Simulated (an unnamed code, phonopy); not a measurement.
Entries from a set of simulations; values are calculated unless marked as measured.

```xyz
2
Lattice="0.000 2.655 2.655 2.655 0.000 2.655 2.655 2.655 0.000" Properties=species:S:1:pos:R:3 pbc="T T T" subject="How LiBr (Fm-3m) expands on warming" method="DFT LDA, scalar-relativistic, plane waves, PAW" program="unnamed code and phonopy 4.10.0" settings_of_one_run="cutoff 487.2 eV, 12×12×12 k-mesh, fixed occupations, highest temperature 500 K, menu sort converge, 4×4×4 q-mesh" cost="8 runs, 25 min in all on 4 threads of Arm Neoverse V2, shared host (the runs of this entry)" notes="The program’s warnings: thermal expansion settings." settings_of_these_figures="LDA, 487.2 eV, k 12×12×12, q 4×4×4" volume_expansion_coefficient_at_298_k="167.4 1e-6/K" c_p_at_298_k="26.11 J/mol-atom/K" entropy_at_298_k="37.00 J/mol-atom/K" isothermal_bulk_modulus_at_298_k="25.05 GPa" grueneisen_parameter_at_298_k="2.093" volume_at_298_k="19.60 Å³/atom" principal_linear_expansion_coefficients_at_298_k="55.79, 55.79, 55.79 1e-6/K"
Li    0.000    0.000    0.000
Br    2.655    2.655    2.655
```

[Logs are printed without paths, hosts, clocks, repeated set-up lines and the standing remarks that a program may print on its own settings, such as how far it seeks lower states.]

[Hosts, paths, dates, database ids (printed as entryN), source tags and the programs' standing remarks are cut or masked in the printed files.]

[A step with changed settings may run another functional than the one named; its input shows which.]
